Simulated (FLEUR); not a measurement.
# Magnetic state of NiS from several starts, part 3 of 3

Aim: find out whether NiS carries moments, and which collinear order costs least.

FLEUR MaX-R8.1; PBE with U = 6 eV on Ni d; all-electron FLAPW, Dirac cores, scalar-relativistic bands.

So far, largest spin moment in the muffin-tin sphere (μB): step 2 (order 1, typed as ferro ++) 1.61; step 4 (start 3: antiferro q=(0,0,1/2) +-+-) 1.47; step 6 (run 5 (antiferro +-)) 1.39.

The database entry behind the starting cell differs from later determinations by our own check (about 0.4 % short), so it need not match the best structure at ambient conditions.

### Step 7. Run 6 (no spin polarisation)

A spinless run shows what the cell costs with no moments; under a U that can hold a penalty on part-filled orbitals beside the lost exchange.

File inp.xml:

```
<?xml version="1.0" encoding="UTF-8" standalone="no"?>
<fleurInput fleurInputVersion="0.39">
   <comment>
      NiS
   </comment>
   <calculationSetup>
      <cutoffs Kmax="4.31" Gmax="12.9" GmaxXC="12.9" numbands="0"/>
      <scfLoop itmax="120" minDistance="0.0001" maxIterBroyd="15" imix="Anderson" alpha="0.05" precondParam="0.0" spinf="2.0" sdNocoIR="T"/>
      <coreElectrons ctail="T" frcor="F" kcrel="0" coretail_lmax="0"/>
      <xcFunctional name="pbe" relativisticCorrections="F"/>
      <magnetism jspins="1"/>
      <soc l_soc="F" theta="0.0" phi="0.0" spav="F"/>
      <expertModes spex="0" secvar="F"/>
      <geometryOptimization l_f="F" forcealpha="1.0" forcemix="BFGS" epsdisp="0.00001" epsforce="0.00001"/>
      <ldaU l_linMix="F" mixParam="0.05" spinf="1.0"/>
   </calculationSetup>
   <cell>
      <bzIntegration valenceElectrons="48.0" mode="hist" fermiSmearingEnergy="0.00183747">
         <kPointListSelection listName="default-1"/>
         <xi:include xmlns:xi="http://www.w3.org/2001/XInclude" href="kpts.xml"> </xi:include>
      </bzIntegration>
      <xi:include xmlns:xi="http://www.w3.org/2001/XInclude" href="sym.xml"> </xi:include>
      <bulkLattice scale="1.0">
         <bravaisMatrix>
            <row-1>    6.4723119767927937    -0.0000000000188973     0.0000000000000000</row-1>
            <row-2>   -3.2361559883963968     5.6051865931226841     0.0000000000000000</row-2>
            <row-3>    0.0000000000000000     0.0000000000000000    10.0911375053639993</row-3>
         </bravaisMatrix>
      </bulkLattice>
   </cell>
   <atomSpecies>
      <species name="Nickel (Ni)" element="Ni" atomicNumber="28">
         <mtSphere radius="2.46" gridPoints="813" logIncrement="0.015"/>
         <atomicCutoffs lmax="10" lnonsphr="8"/>
         <electronConfig flipSpins="F">
            <coreConfig>(1s1/2) (2s1/2) (2p1/2) (2p3/2)</coreConfig>
            <valenceConfig>(3s1/2) (3p1/2) (3p3/2) (4s1/2) (3d3/2) (3d5/2)</valenceConfig>
            <stateOccupation state="(3d3/2)" spinUp="1.600000" spinDown="1.600000"/>
            <stateOccupation state="(3d5/2)" spinUp="2.400000" spinDown="2.400000"/>
         </electronConfig>
         <energyParameters s="4" p="4" d="3" f="4"/>
         <ldaU l="2" U="6.0" J="0.0" l_amf="F"/>
         <lo type="SCLO" l="0" n="3" eDeriv="0"/>
         <lo type="SCLO" l="1" n="3" eDeriv="0"/>
      </species>
      <species name="Sulfur (S)" element="S" atomicNumber="16">
         <mtSphere radius="1.74" gridPoints="575" logIncrement="0.02"/>
         <atomicCutoffs lmax="6" lnonsphr="4"/>
         <electronConfig flipSpins="F">
            <coreConfig>(1s1/2) (2s1/2) (2p1/2) (2p3/2)</coreConfig>
            <valenceConfig>(3s1/2) (3p1/2) (3p3/2)</valenceConfig>
            <stateOccupation state="(3p1/2)" spinUp="0.666667" spinDown="0.666667"/>
            <stateOccupation state="(3p3/2)" spinUp="1.333333" spinDown="1.333333"/>
         </electronConfig>
         <energyParameters s="3" p="3" d="3" f="4"/>
      </species>
   </atomSpecies>
   <atomGroups>
      <atomGroup species="Nickel (Ni)">
         <relPos label="                   1">.0000000000 .0000000000 .0000000000</relPos>
         <relPos label="                   2">.0000000000 .0000000000 1.000/2.000</relPos>
         <force calculate="T" relaxXYZ="TTT"/>
      </atomGroup>
      <atomGroup species="Sulfur (S)">
         <relPos label="                   3">1.000/3.000 -1.000/3.000 1.000/4.000</relPos>
         <relPos label="                   4">-1.000/3.000 1.000/3.000 -1.000/4.000</relPos>
         <force calculate="T" relaxXYZ="TTT"/>
      </atomGroup>
   </atomGroups>
   <output dos="F" band="F" slice="F">
      <bandDOS minEnergy="-.5*Htr" maxEnergy="0.5*Htr" sigma="0.015" storeEVData="T"/>
      <plotting iplot="0" polar="F">
         <plot TwoD="T" vec1="  1.0  0.0  0.0" vec2="  0.0  1.0  0.0" vec3="  0.0  0.0  1.0" zero="  0.0  0.0  0.0" file="plot"/>
      </plotting>
      <moessbauerParams electricFieldGradient="F" isomerShift="F" coreHyperfine="F" valenceHyperfine="F"/>
   </output>
</fleurInput>
```

File crystal.txt:

```
NiS
&input film=F cartesian=F /
3.42500000002  -0.00000000001  0.00000000000
-1.71250000001  2.96613700798  0.00000000000
0.00000000000  0.00000000000  5.34000000000
1.8897261246
1.0 1.0 1.0

4
28 0.00000000000  0.00000000000  0.00000000000
28 0.00000000000  0.00000000000  0.50000000000
16 0.33333333333  0.66666666667  0.25000000000
16 0.66666666667  0.33333333333  0.75000000000

&kpt div1=8 div2=8 div3=4 gamma=T /
```

Launch:

```console
$ OMP_NUM_THREADS=1 inpgen -f crystal.txt > inpgen.log  # inp.xml is then edited as shown
$ OMP_NUM_THREADS=1 mpirun -n 4 fleur_MPI > fleur.log
```

Log:

```text
[banner, memory and clock lines left out]
Welcome to FLEUR        (www.flapw.de)
      MaX-Release 8.1          (www.max-centre.eu)

 ========== k-point set info ==========
 Selected k-point list: default-1
 k-point list type: mesh
 0 x 0 x 0
 Number of k points: 32

 [... set-up left out ...]
 no density matrix found ... skipping LDA+U
 Reset of history
 Iteration:     1   Distance:      23.30551309 me/bohr^3
 Iteration:     2   Distance:      28.45468770 me/bohr^3
 Iteration:     3   Distance:      20.23989234 me/bohr^3
 Iteration:     4   Distance:      13.25903640 me/bohr^3
[...]
<sumOfEigenvalues value="    -2186.6444697329">
               <coreElectrons value="-2153.9610912157"/>
               <valenceElectrons value="-32.6833785172"/>
            </sumOfEigenvalues>
         [... left out ...]
            <freeEnergy value="-3839.8494486113"/>
            <extrapolationTo0K value="-3839.8490647914"/>
         </totalEnergy>
         [... left out ...]
         <ldaUDensityMatrixConvergence>
            <distance spin="1" distance="0.000002"/>
         </ldaUDensityMatrixConvergence>
         <densityConvergence units="me/bohr^3">
            <chargeDensity spin="1" distance="0.0000444267"/>
         </densityConvergence>
      </iteration>
```

Wall time 15 s (4 MPI ranks of Intel Xeon 6975P-C (Granite Rapids), shared host); peak memory 0.26 GiB; 59 s of CPU time.

Read from the output:

```yaml
free_energy: -104487.6265 eV
program_s_band_gap_on_this_mesh_in_a_metal_only_a_level_spacing: 0 eV
final_state: non-magnetic (no spin polarisation)
```

It lies 658 meV a seeded atom over the first start.

### Step 8. The states side by side

Free energies are divided by the number of seeded atoms, so that cells of unlike size compare. Wavevectors q in the names are fractions of the primitive cell's reciprocal vectors.

Orders:

```
                     start        final state  typed order kept  energy over the lowest (meV a seeded atom)  largest sphere moment (μB)  net moment (μB a primitive cell)  mesh matched  CPU time (s)
                  ferro ++      ferromagnetic               yes                                         226                       1.613                             3.983           yes         178.7
antiferro q=(0,0,1/2) +-+-  antiferromagnetic               yes                                       83.65                       1.467                                 0           yes         994.9
              antiferro +-  antiferromagnetic               yes                                           0                       1.386                                 0           yes         165.8
      no spin polarisation       non-magnetic                 -                                       883.6                           0                                 0           yes         59.49
```

### Step 9. What came out

```yaml
lowest_state_found: antiferromagnetic (typed antiferro +-)
largest_site_spin_moment: 1.39 μB
next_finished_state: antiferromagnetic, 83.7 meV a seeded atom higher
spinless_run_over_the_lowest_under_a_u_no_clean_measure_of_the_moments: 884 meV a seeded atom
```

In words: The lowest state found is antiferromagnetic, reached from the start antiferro +-, with moments up to 1.39 μB. The next finished state costs 84 meV a seeded atom. 2 starts gave no converged result and are missing from the ranking; where cut off, the energy had nearly settled 96 meV a seeded atom or more over the lowest. Under a U a spinless run can be left with part-filled orbitals, which the U penalises, or fall into a low-spin state, so its energy is no clean measure of what the moments gain. Only 6 starts were tried; other patterns of signs, canted and longer-period orders were not. Under a U the differences between the orders can hold more than exchange, though the occupations look alike: the program's gaps run from 0.13 to 1.46 eV.

[Logs and program files are shortened in this print: banners, set-up blocks, solver, clock and traceback lines can be left out without a mark of their own.]

[Logs are printed without paths, hosts, clocks, repeated set-up lines and the standing remarks that a program may print on its own settings, such as how far it seeks lower states.]

[Hosts, paths, dates, database ids (printed as entryN), source tags and the programs' standing remarks are cut or masked in the printed files.]

[Where a cell is said to come from a database of computed structures, the database is the Materials Project.]
